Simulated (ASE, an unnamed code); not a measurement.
# SnP3(010) slab with F (97 atoms): cheaper and dearer calculations compared, part 2 of 3

One fixed geometry of SnP3(010) slab with F (97 atoms) is solved on a ladder of settings. A setting counts as converged where the r.m.s. difference of forces stays under 1 % of the r.m.s. force.

unnamed code; Kohn-Sham DFT, PBE+D3(BJ), PAW (set soft_2), plane waves.

The cell: 24 Sn, 72 P and 1 F. Sampling is at Γ alone, for a cell whose shortest periodic width is 11 Å.

So far. Step 3 (Cutoff 300 eV): Forces differ from the reference by 5.9 meV/Å r.m.s., 0.96 % of their size, within a tolerance of 1 %; the energy by +46 meV/atom. The setting is coarser than the default on purpose.

### Step 4. Spin polarised

Spin is switched on, but no starting moments are typed.

Contents of input.yaml:

```yaml
crystal:
  lattice:
    - [14.757, 0.0, 0.0]
    - [0.0, 10.5125, 0.0]
    - [0.0, 0.0, 28.60232]
  atoms:
    [... the 97 atom lines of step 2 ...]
kpoints:
  mp_grid: { grid: [1, 1, 1] }
hamiltonian:
  xc: pbe
  dispersion: d3bj
scf:
  occupations: { method: gaussian, width: 0.05 }
output:
  forces: true
  populations: intrinsic
  dos:
    method: { smearing: { sigma: 0.08 } }
    de: 0.1
    projected: { site_lists: { F: [F], P: [P], Sn: [Sn], F_adsorbates: [96] } }
  eigenvalues: true
magnetization:
  spin_polarized: true
```

Run with:

```bash
$ dft run input.yaml --threads 8 --pin off --max-ram 15872MiB --backend cpu --events-out ev --progress --plain --runs-dir out
```

Numbers of over 12 decimals in the logs are rounded to 6 here.

Log:

```text
[...]
Crystal: 97 atoms, lattice volume = 4437.163 Å³
Basis set: ecut = 420 eV, 86785 PW (Γ), exchange–correlation on 200×144×384 points (8 copies of the dense FFT grid, shifted against one another)
Bands: 449, of which v1, the nominal top of the filled ones, is band 352 counted from 1 (351 counted from 0)
Symmetry: 1 space group operations
[...]
k-points: 1
[...]
SCF iter   1: F=—  HF=-199822.787756 eV  |F-HF|=—  |Δ(HF+E_count)|=         —  Δρ=1.24e-2 (↑1.24e-2 ↓1.24e-2)  dr2=5.58e1  dr2_m=0.00e0  M=0.000 μB ∫|m|=0.000 μB  β_m=0.30  ethr=3.10e-3  ⟨swp⟩=8.0  Hψ=2256  notcnv=0  defer=42
[...]
spin=Collinear: Resta preconditioning applied to the charge; magnetization (m = ρ↑ − ρ↓) channel mixes plain (no charge-response kernel on spin).
SCF iter   2: F=—  HF=-199817.973439 eV  |F-HF|=—  |Δ(HF+E_count)|=    4.81e0  Δρ=8.99e-3 (↑8.99e-3 ↓8.99e-3)  dr2=1.16e2  dr2_m=0.00e0  M=0.000 μB ∫|m|=0.000 μB  β_m=0.30  ethr=3.10e-3  ⟨swp⟩=2.0  Hψ=883  notcnv=0  defer=83
SCF iter   3: F=—  HF=-199828.472695 eV  |F-HF|=—  |Δ(HF+E_count)|=    1.05e1  Δρ=1.01e-2 (↑1.01e-2 ↓1.01e-2)  dr2=5.27e2  dr2_m=0.00e0  M=0.000 μB ∫|m|=0.000 μB  β_m=0.11  ethr=3.10e-3  ⟨swp⟩=4.0  Hψ=1044  notcnv=0  defer=86  recentre
[...]
SCF iter  45: F=-199812.762148 eV  HF=-199812.762148 eV  |F-HF|=3.74e-7  |Δ(HF+E_count)|=   2.37e-4  Δρ=1.39e-5 (↑1.39e-5 ↓1.11e-5)  dr2=1.28e-5  dr2_m=6.05e-6  M=1.148 μB ∫|m|=3.124 μB  ethr=1.26e-8  ⟨swp⟩=18.0  Hψ=6584  notcnv=0
[...]
iteration 45: the SCF's residuals had fallen too slowly under its mixing. It goes on by minimising its free energy, and can end on another state than longer mixing would; under `scf.algorithm: density_mixing` no SCF does so, but by `scf.convergence.dm_fallback`
SCF iter  46: F=—  HF=-199812.762178 eV  |F-HF|=—  |Δ(HF+E_count)|=   3.05e-5  Δρ=4.75e-6 (↑4.49e-6 ↓4.75e-6)  dr2=3.36e-6  dr2_m=7.27e-7  M=1.146 μB ∫|m|=3.132 μB  ethr=1.83e-9  ⟨swp⟩=11.0  Hψ=5588  notcnv=0
[...]
SCF iter  50: F=-199812.762183 eV  HF=-199812.762183 eV  |F-HF|=1.72e-8  |Δ(HF+E_count)|=    0.00e0  Δρ=1.63e-7 (↑1.63e-7 ↓1.22e-7)  dr2=1.84e-8  dr2_m=3.42e-10  M=1.145 μB ∫|m|=3.137 μB  ethr=2.59e-12  ⟨swp⟩=2.0  Hψ=2550  notcnv=0
SCF 1 converged in 50 iterations: F = -199812.762183 eV  dr2 = 1.84e-8
[...]
at 7 of the mixer's solves, the last at iteration 33, it left a direction of its history that read negative out of its fit and stepped the other way along it
SCF converged after 50 iterations
Stability not told: the SCF's own minimisation came to no verdict on its close, and a probe of this close gave no reading; the lowest value that the minimisation read is 3.3e-1 (residual 1.3e-1): no lower mode is shown, and none is ruled out
Magnetization: 1.1452 μB (352.0726 up, 350.9274 down)
Absolute magnetization: 3.1448 μB (∫|ρ↑−ρ↓|, with the PAW one-centre terms)
[...]
Per-site moments (μB) at R_I (Å): [(-0.00111674, 1.090113), (-0.000540433, 1.088060), (0.000532617, 1.048526), (-0.00323944, 1.086371), (0.00684498, 1.072154), [...]
Free energy (F): -199812.762183 eV
[...]
Internal energy: -199812.739912 eV  (E = F + TS)
E sigma→0 (E₀):  -199812.751048 eV
Entropy (-TS):   -0.022271 eV (-0.230 meV/atom)
Fermi energy:    1.282856 eV
[...]
Σ components = -199812.762183   (vs F -199812.762183, Δ=0.00e0)
--- Forces (eV/Å), atoms counted from 1 ---
  atom   1  Sn    -0.29017027    -0.13263142     0.10557171
  atom   2  Sn     0.06452031     0.15829882    -0.61935796
  atom   3  Sn     0.47187242     0.89151365    -0.45532520
  atom   4  Sn     0.19622464     0.11698752     0.19797468
[...]
atom  97  F      0.75564751     1.70740712     5.29309467
  max |Σ_I F_I| component: 2.17e-5 eV/Å
--- Band table (eV) ---
[...]
--- intrinsic populations: 97 sites ---
  site symbol       q [e]    m [muB]
     0     Sn     13.7183    -0.0020
     1     Sn     13.6621    -0.0029
     2     Sn     13.7623     0.0003
[...]
96      F      7.5075     0.0228
  spilling = 0.000000 (of n_electrons = 703.000000)
```

Wall time 9 min (8 threads of Intel Xeon Platinum 8488C (Sapphire Rapids), shared host); peak memory 11 GiB.

The program notes that spin was on with no starting moments and the stability of the SCF solution was not settled.

Forces differ from the reference by 30 meV/Å r.m.s., 4.9 % of their size; the energy by -0.73 meV/atom.

Read from the output:

- free energy: -199812.7622 eV
- free energy per atom: -2059.9254 eV/atom
- SCF cycles: 50
- r.m.s. force component: 0.6078 eV/Å
- longest force: 5.613 eV/Å
- Fermi energy: 1.283 eV
- levels partly filled by over 2 per cent: 3
- total moment: 1.145 μB
- absolute moment: 3.145 μB

Length of the force by element:

| element | coordination | atoms | mean length of the force (eV/Å) | spread | least | most |
| --- | --- | --- | --- | --- | --- | --- |
| F | all | 1 | 5.61 | 0 | 5.61 | 5.61 |
| P | all | 72 | 0.767 | 0.499 | 0.170 | 3.18 |
| Sn | all | 24 | 0.686 | 0.431 | 0.148 | 1.84 |

Intrinsic-atomic-orbital charges by element:

| element | coordination | atoms | mean charge (e) | spread | least | most |
| --- | --- | --- | --- | --- | --- | --- |
| F | all | 1 | -0.507 | 0 | -0.507 | -0.507 |
| P | all | 72 | -0.0887 | 0.0801 | -0.311 | 0.279 |
| Sn | all | 24 | 0.287 | 0.0359 | 0.225 | 0.365 |

By region:

| region | atoms | mean length of the force (eV/Å) | net charge (e) |
| --- | --- | --- | --- |
| slab | 96 | 0.747 | 0.51 |
| F adsorbates | 1 | 5.61 | -0.51 |

Magnetic moments by element:

| element | coordination | atoms | mean moment (μB) | spread | least | most |
| --- | --- | --- | --- | --- | --- | --- |
| F | all | 1 | 0.0241 | 0 | 0.0241 | 0.0241 |
| P | all | 72 | 0.006 | 0.0401 | -0.0711 | 0.236 |
| Sn | all | 24 | 0 | 0.0037 | -0.0062 | 0.0092 |

States in the cell by windows of 1 eV, zero at the Fermi level; the larger projections on atomic orbitals stand beside the total:

| from (eV) | to (eV) | total up | total down | P p | Sn p | P s | Sn s |
| --- | --- | --- | --- | --- | --- | --- | --- |
| -14 | -13 | 6.2 | 6.2 | 2.1 | 1.3 | 8.5 | 0.4 |
| -13 | -12 | 18.4 | 18.0 | 6.6 | 2.7 | 25.3 | 1.1 |
| -12 | -11 | 5.6 | 6.0 | 2.2 | 0.5 | 8.7 | 0.1 |
| -11 | -10 | 5.1 | 4.5 | 2.3 | 0.4 | 4.9 | 1.3 |
| -10 | -9 | 16.6 | 17.3 | 9.1 | 1.7 | 18.5 | 3.8 |
| -9 | -8 | 14.6 | 14.5 | 8.2 | 1.5 | 13.1 | 5.4 |
| -8 | -7 | 10.2 | 10.2 | 6.9 | 1.2 | 5.4 | 5.4 |
| -7 | -6 | 12.4 | 12.4 | 8.3 | 1.4 | 5.6 | 8.6 |
| -6 | -5 | 14.1 | 14.3 | 18.1 | 3.8 | 4.1 | 1.7 |
| -5 | -4 | 26.2 | 26.3 | 39.3 | 5.9 | 3.4 | 3.0 |
| -4 | -3 | 23.6 | 23.1 | 34.1 | 6.5 | 3.2 | 1.8 |
| -3 | -2 | 25.5 | 25.6 | 38.0 | 6.4 | 4.1 | 1.6 |
| -2 | -1 | 28.1 | 27.9 | 39.9 | 9.4 | 3.7 | 1.6 |
| -1 | 0 | 20.1 | 19.3 | 27.5 | 5.9 | 2.3 | 2.4 |
| 0 | 1 | 15.7 | 16.3 | 16.6 | 8.6 | 2.8 | 2.4 |
| 1 | 2 | 17.5 | 17.9 | 15.9 | 10.0 | 4.2 | 1.4 |
| 2 | 3 | 31.7 | 31.7 | 32.4 | 13.7 | 5.2 | 2.2 |

The curve was stored every 0.10 eV, coarse against its broadening of 0.08 eV, so these counts are rough.

Between -26 and -14 eV lie 248 more states.

The levels nearest the highest filled one (over half full), pooled over k-points and spins:

| level less the highest filled one (eV) | occupation |
| --- | --- |
| -0.167 | 1 |
| -0.152 | 1 |
| -0.09 | 1 |
| -0.0663 | 0.998 |
| -0.039 | 0.982 |
| 0 | 0.842 |
| 0.0838 | 0.086 |
| 0.0852 | 0.08 |
| 0.124 | 0.006 |
| 0.126 | 0.005 |
| 0.169 | 0 |
| 0.181 | 0 |

### Step 5. Functional BLYP+D3(BJ)

BLYP pairs Becke exchange with LYP correlation, a common choice for molecules and liquids; it tends to underbind solids. Besides, the parameters of the dispersion term change with the functional.

This step: Kohn-Sham DFT, BLYP+D3(BJ), PAW (set soft_2), plane waves (unnamed code).

input.yaml, the sections that differ from step 4:

```yaml
hamiltonian:
  xc: blyp
  dispersion: d3bj
output:
  forces: true
  populations: true
  dos:
    method: { smearing: { sigma: 0.1 } }
    de: 0.1
    projected: { site_lists: { F: [F], P: [P], Sn: [Sn], F_adsorbates: [96] } }
  eigenvalues: true
# crystal, kpoints, scf: as in step 4
# magnetization: removed
```

Log:

```text
[...]
Crystal: 97 atoms, lattice volume = 4437.163 Å³
Basis set: ecut = 420 eV, 86785 PW (Γ), exchange–correlation on 200×144×384 points (8 copies of the dense FFT grid, shifted against one another)
Bands: 449, of which v1, the nominal top of the filled ones, is band 352 counted from 1 (351 counted from 0)
Symmetry: 1 space group operations
[...]
k-points: 1
[...]
SCF iter   1: F=—  HF=-200535.419309 eV  |F-HF|=—  |Δ(HF+E_count)|=         —  Δρ=6.94e-3  dr2=1.34e1  ethr=1.77e-3  ⟨swp⟩=8.0  Hψ=2318  notcnv=0  defer=59
[...]
SCF iter  11: F=—  HF=-200534.255137 eV  |F-HF|=—  |Δ(HF+E_count)|=   1.48e-6  Δρ=1.36e-6  dr2=1.65e-7  ethr=9.75e-11  ⟨swp⟩=3.0  Hψ=739  notcnv=0  defer=88
SCF iter  12: F=-200534.255137 eV  HF=-200534.255137 eV  |F-HF|=2.23e-7  |Δ(HF+E_count)|=   4.23e-7  Δρ=6.92e-7  dr2=4.07e-8  ethr=1.42e-11  ⟨swp⟩=18.0  Hψ=3153  notcnv=0
WARN: dispersion: an atom stands within reach of a switch of its C6 between two reference coordination numbers of its element: through that C6 alone, e_disp changes by 0.025 eV or more while the distances to its neighbours run over a stretch of 0.05 Å that contains this geometry (sites counted from 0 in the run's list of atoms or, [...]
SCF 1 converged in 12 iterations: F = -200534.255137 eV  dr2 = 4.07e-8
[...]
SCF converged after 12 iterations
Free energy (F): -200534.255137 eV
[...]
Internal energy: -200534.198290 eV  (E = F + TS)
E sigma→0 (E₀):  -200534.226714 eV
Entropy (-TS):   -0.056847 eV (-0.586 meV/atom)
Fermi energy:    1.590036 eV
[...]
Σ components = -200534.255137   (vs F -200534.255137, Δ=0.00e0)
--- Forces (eV/Å), atoms counted from 1 ---
  atom   1  Sn    -0.31918831    -0.25315689     0.14666215
  atom   2  Sn     0.08720527     0.27585531    -0.60548402
  atom   3  Sn     0.48743767     0.81578643    -0.87086964
  atom   4  Sn     0.18817059     0.22361011     0.27425092
[...]
atom  97  F      0.84706553     1.76896150     5.54479358
  max |Σ_I F_I| component: 1.02e-5 eV/Å
--- Band table (eV) ---
[...]
--- Löwdin populations: 97 sites ---
  site symbol       q [e]
     0     Sn     13.6601
     1     Sn     13.6106
     2     Sn     13.7136
[...]
96      F      7.4223
  spilling = 0.007936 (of n_electrons = 703.000000)
```

The job ended after 28 s (8 threads; peak memory 5.5 GiB).

The program notes that the dispersion model switches parameters near this geometry.

Forces differ from the reference by 102 meV/Å r.m.s., 17 % of their size. The program warns that the dispersion model switches parameters near this geometry, so part of the change in forces and pressure may be an artefact.

### Step 6. Functional RPBE+D3(BJ)

This functional strengthens the gradient correction of exchange, which tends to weaken binding against PBE. Besides, the parameters of the dispersion term change with the functional.

This step: Kohn-Sham DFT, RPBE+D3(BJ), PAW (set soft_2), plane waves (unnamed code).

Edit input.yaml of step 5 so:

```diff
@@ -10,3 +10,3 @@
 hamiltonian:
-  xc: blyp
+  xc: rpbe
   dispersion: d3bj
@@ -16,3 +16,3 @@
   forces: true
-  populations: true
+  populations: intrinsic
   dos:
```

Log:

```text
[...]
Crystal: 97 atoms, lattice volume = 4437.163 Å³
Basis set: ecut = 420 eV, 86785 PW (Γ), exchange–correlation on 200×144×384 points (8 copies of the dense FFT grid, shifted against one another)
Bands: 449, of which v1, the nominal top of the filled ones, is band 352 counted from 1 (351 counted from 0)
Symmetry: 1 space group operations
[...]
k-points: 1
[...]
SCF iter   1: F=—  HF=-200351.841623 eV  |F-HF|=—  |Δ(HF+E_count)|=         —  Δρ=4.52e-3  dr2=1.05e1  ethr=1.77e-3  ⟨swp⟩=8.0  Hψ=2323  notcnv=0  defer=62
[...]
SCF iter  11: F=—  HF=-200351.336743 eV  |F-HF|=—  |Δ(HF+E_count)|=   5.28e-7  Δρ=1.32e-6  dr2=1.33e-7  ethr=9.31e-11  ⟨swp⟩=2.0  Hψ=580  notcnv=0  defer=88
SCF iter  12: F=-200351.336744 eV  HF=-200351.336744 eV  |F-HF|=1.86e-7  |Δ(HF+E_count)|=   3.38e-7  Δρ=6.62e-7  dr2=3.60e-8  ethr=1.42e-11  ⟨swp⟩=17.0  Hψ=2967  notcnv=0
[...]
SCF 1 converged in 12 iterations: F = -200351.336744 eV  dr2 = 3.60e-8
[...]
SCF converged after 12 iterations
Free energy (F): -200351.336744 eV
[...]
Internal energy: -200351.289312 eV  (E = F + TS)
E sigma→0 (E₀):  -200351.313028 eV
Entropy (-TS):   -0.047431 eV (-0.489 meV/atom)
Fermi energy:    1.375137 eV
[...]
Σ components = -200351.336744   (vs F -200351.336744, Δ=0.00e0)
--- Forces (eV/Å), atoms counted from 1 ---
  atom   1  Sn    -0.30204047     0.35552076     0.05350893
  atom   2  Sn     0.07651662    -0.37109417    -0.30392711
  atom   3  Sn     0.48119707     0.85376103    -0.00507628
  atom   4  Sn     0.19123630    -0.37246357     0.22391695
[...]
atom  97  F      0.84468064     1.62490916     5.46714663
  max |Σ_I F_I| component: 1.71e-5 eV/Å
--- Band table (eV) ---
[...]
--- intrinsic populations: 97 sites ---
  site symbol       q [e]
     0     Sn     13.6962
     1     Sn     13.6407
     2     Sn     13.7447
[...]
96      F      7.5082
  spilling = -0.000000 (of n_electrons = 703.000000)
```

It took 26 s on 8 threads; peak memory 5.5 GiB; 3.2 min of CPU time.

Forces differ from the reference by 266 meV/Å r.m.s., 43 % of their size. The program warns that the dispersion model switches parameters near this geometry, so part of the change in forces and pressure may be an artefact.

### Step 7. Changed: magnetization.spin_polarized = true and starting moments = "other"

Changed here: magnetization.spin_polarized = true and starting moments = "other".

This step: Kohn-Sham DFT, PBE+D3(BJ), PAW (set soft_2), plane waves (unnamed code).

Contents of input.yaml:

```yaml
crystal:
  lattice:
    - [14.757, 0.0, 0.0]
    - [0.0, 10.5125, 0.0]
    - [0.0, 0.0, 28.60232]
  atoms:
    - { symbol: Sn, position: [0.49989, 0.07668, 0.42829], spin: 0.2 }
    - { symbol: Sn, position: [0.2447, 0.92565, 0.35372], spin: 0.2 }
    - { symbol: Sn, position: [0.49412, 0.74334, 0.28131], spin: 0.2 }
    - { symbol: Sn, position: [0.49492, 0.59203, 0.42719], spin: 0.2 }
    [... 87 atom lines left out ...]
    - { symbol: P, position: [0.99548, 0.05144, 0.65812], spin: 0.2 }
    - { symbol: P, position: [0.86139, 0.0493, 0.53788], spin: 0.2 }
    - { symbol: P, position: [0.61082, 0.6195, 0.54459], spin: 0.2 }
    - { symbol: P, position: [0.88386, 0.61319, 0.54399], spin: 0.2 }
    - { symbol: P, position: [0.99735, 0.6078, 0.6451], spin: 0.2 }
    - { symbol: F, position: [0.11275, 0.71904, 0.67026], spin: 0.2 }
kpoints:
  mp_grid: { grid: [1, 1, 1] }
hamiltonian:
  xc: pbe
  dispersion: d3bj
scf:
  occupations: { method: gaussian, width: 0.05 }
output:
  forces: true
  populations: true
  dos:
    method: { smearing: { sigma: 0.08 } }
    de: 0.1
    projected: { site_lists: { F: [F], P: [P], Sn: [Sn], F_adsorbates: [96] } }
  eigenvalues: true
magnetization:
  spin_polarized: true
```

Log:

```text
[...]
Crystal: 97 atoms, lattice volume = 4437.163 Å³
Basis set: ecut = 420 eV, 86785 PW (Γ), exchange–correlation on 200×144×384 points (8 copies of the dense FFT grid, shifted against one another)
Bands: 459, of which v1, the nominal top of the filled ones, is band 352 counted from 1 (351 counted from 0)
Symmetry: 1 space group operations
[...]
k-points: 1
[...]
Starting moments: Σ|m| = 19.4 μB on 97 of 97 sites
[...]
SCF iter   1: F=—  HF=-199822.042286 eV  |F-HF|=—  |Δ(HF+E_count)|=         —  Δρ=1.42e-2 (↑1.25e-2 ↓1.42e-2)  dr2=5.42e1  dr2_m=1.07e0  M=1.929 μB ∫|m|=2.413 μB  β_m=0.30  ethr=3.10e-3  ⟨swp⟩=8.0  Hψ=4799  notcnv=0  defer=72
[...]
spin=Collinear: LDOS preconditioning applied to the charge; magnetization (m = ρ↑ − ρ↓) channel mixes plain (no charge-response kernel on spin).
SCF iter   2: F=—  HF=-199815.544744 eV  |F-HF|=—  |Δ(HF+E_count)|=    6.50e0  Δρ=9.76e-3 (↑8.49e-3 ↓9.76e-3)  dr2=2.12e1  dr2_m=5.32e-1  M=1.932 μB ∫|m|=2.311 μB  β_m=0.30  ethr=3.10e-3  ⟨swp⟩=2.0  Hψ=1086  notcnv=0  defer=194
[...]
SCF iter   4: F=—  HF=-199813.449711 eV  |F-HF|=—  |Δ(HF+E_count)|=   3.28e-1  Δρ=3.89e-3 (↑3.69e-3 ↓3.89e-3)  dr2=3.10e1  dr2_m=1.35e-1  M=2.313 μB ∫|m|=2.567 μB  β_m=0.30  ethr=1.95e-3  ⟨swp⟩=4.0  Hψ=1944  notcnv=0  defer=184
[...]
SCF iter  16: F=—  HF=-199812.736058 eV  |F-HF|=—  |Δ(HF+E_count)|=   4.27e-3  Δρ=3.01e-4 (↑3.01e-4 ↓2.99e-4)  dr2=2.64e-4  dr2_m=3.64e-3  M=1.275 μB ∫|m|=2.238 μB  β_m=0.30  ethr=1.26e-7  ⟨swp⟩=3.0  Hψ=1200  notcnv=0  defer=194
[...]
spin-set hold released at iteration 16 (site moments' squared step at or under half its running peak, from the soft ceiling on): the magnetisation degrees of freedom join the quasi-Newton model from the next iteration; the mixer history was flushed
SCF iter  17: F=—  HF=-199812.739948 eV  |F-HF|=—  |Δ(HF+E_count)|=   3.89e-3  Δρ=3.33e-4 (↑2.63e-4 ↓3.33e-4)  dr2=1.79e-3  dr2_m=3.58e-3  M=1.257 μB ∫|m|=2.339 μB  β_m=0.65  ethr=3.76e-8  ⟨swp⟩=3.0  Hψ=1487  notcnv=0  defer=194
SCF iter  18: F=—  HF=-199812.747305 eV  |F-HF|=—  |Δ(HF+E_count)|=   7.36e-3  Δρ=2.64e-4 (↑2.64e-4 ↓2.02e-4)  dr2=6.17e-3  dr2_m=2.08e-3  M=1.251 μB ∫|m|=2.475 μB  β_m=0.28  ethr=3.76e-8  ⟨swp⟩=3.5  Hψ=1869  notcnv=0  defer=194
[...]
SCF iter  40: F=—  HF=-199812.762183 eV  |F-HF|=—  |Δ(HF+E_count)|=   6.40e-9  Δρ=2.12e-7 (↑1.77e-7 ↓2.12e-7)  dr2=1.19e-7  dr2_m=7.92e-10  M=1.145 μB ∫|m|=3.137 μB  β_m=0.47  ethr=1.00e-12  ⟨swp⟩=2.5  Hψ=1639  notcnv=0  recentre
SCF iter  41: F=-199812.762183 eV  HF=-199812.762183 eV  |F-HF|=7.71e-9  |Δ(HF+E_count)|=   3.26e-9  Δρ=1.33e-7 (↑1.27e-7 ↓1.33e-7)  dr2=9.23e-9  dr2_m=5.68e-10  M=1.145 μB ∫|m|=3.137 μB  ethr=1.00e-12  ⟨swp⟩=2.5  Hψ=2510  notcnv=0
SCF 1 converged in 41 iterations: F = -199812.762183 eV  dr2 = 9.23e-9
[...]
WARN: the starting moments were not kept: 4 of 97 ended reversed and 5 kept their direction, counting a site from 0.1 of the cell's largest site moment. The largest reversed, site 86 (counted from 0, in the order of the report's site_moments_mub), [...]
SCF converged after 41 iterations
Magnetization: 1.1452 μB (352.0726 up, 350.9274 down)
Absolute magnetization: 3.1448 μB (∫|ρ↑−ρ↓|, with the PAW one-centre terms)
[...]
Per-site moments (μB) at R_I (Å): [(-0.00111698, 1.090113), (-0.000540034, 1.088060), (0.000532558, 1.048526), (-0.00324044, 1.086371), (0.00684476, 1.072154), [...]
Free energy (F): -199812.762183 eV
[...]
Internal energy: -199812.739913 eV  (E = F + TS)
E sigma→0 (E₀):  -199812.751048 eV
Entropy (-TS):   -0.022270 eV (-0.230 meV/atom)
Fermi energy:    1.282852 eV
[...]
Σ components = -199812.762183   (vs F -199812.762183, Δ=0.00e0)
--- Forces (eV/Å), atoms counted from 1 ---
  atom   1  Sn    -0.29016530    -0.13263582     0.10557759
  atom   2  Sn     0.06451823     0.15829928    -0.61935655
  atom   3  Sn     0.47187564     0.89150957    -0.45532852
  atom   4  Sn     0.19622864     0.11698581     0.19797637
[...]
atom  97  F      0.75564275     1.70740497     5.29307940
  max |Σ_I F_I| component: 6.89e-6 eV/Å
--- Band table (eV) ---
[...]
--- Löwdin populations: 97 sites ---
  site symbol       q [e]    m [muB]
     0     Sn     13.6708    -0.0021
     1     Sn     13.6204    -0.0029
     2     Sn     13.7124     0.0003
[...]
96      F      7.4105     0.0217
  spilling = 0.008297 (of n_electrons = 703.000000)
```

Elapsed: 2.2 min, on 8 threads; peak memory 9.7 GiB; 16 min of CPU time.

The program notes that starting moments were not kept.

Forces differ from the reference by 30 meV/Å r.m.s., 4.9 % of their size; the energy by -0.73 meV/atom. It took 2.2 min and 41 cycles; the reference's time can't be set against it, since the two runs asked for unlike analyses.

### Step 8. What each setting buys

Differences are against the plane-wave reference (Kohn-Sham DFT, PBE+D3(BJ), PAW (set soft_2), plane waves), whose r.m.s. force component is 0.617 eV/Å. Energies are set beside the reference only for runs with its functional, potentials and electron count. Times are for 8 threads of Intel Xeon Platinum 8488C (Sapphire Rapids), shared host. The reference's time includes grids, which some other runs skip.

| run | Δ force, r.m.s. (meV/Å) | share of r.m.s. force (%) | Δ energy (meV/atom) | cycles | time | host memory (GiB) |
| --- | --- | --- | --- | --- | --- | --- |
| reference | - | - | - | 12 | 31 s | 5.6 |
| cutoff 300 eV | 5.93 | 0.961 | 46.0 | 11 | 16 s | 3.6 |
| spin polarised | 30.0 | 4.87 | -0.730 | 50 | 9 min | 11 |
| functional BLYP+D3(BJ) ‡ | 102 | 16.5 | - | 12 | 28 s | 5.5 |
| functional RPBE+D3(BJ) ‡ | 266 | 43.0 | - | 12 | 26 s | 5.5 |
| magnetization.spin_polarized = true and starting moments = "other" | 30.0 | 4.87 | -0.730 | 41 | 2.2 min | 9.7 |

‡ The program warns that the dispersion model switches parameters near this geometry, so part of these differences may be an artefact.

[end of part 2 of 3]

[Logs are printed without paths, hosts, clocks, repeated set-up lines and the standing remarks that a program may print on its own settings, such as how far it seeks lower states.]

[Hosts, paths, dates, database ids (printed as entryN), source tags and the programs' standing remarks are cut or masked in the printed files.]
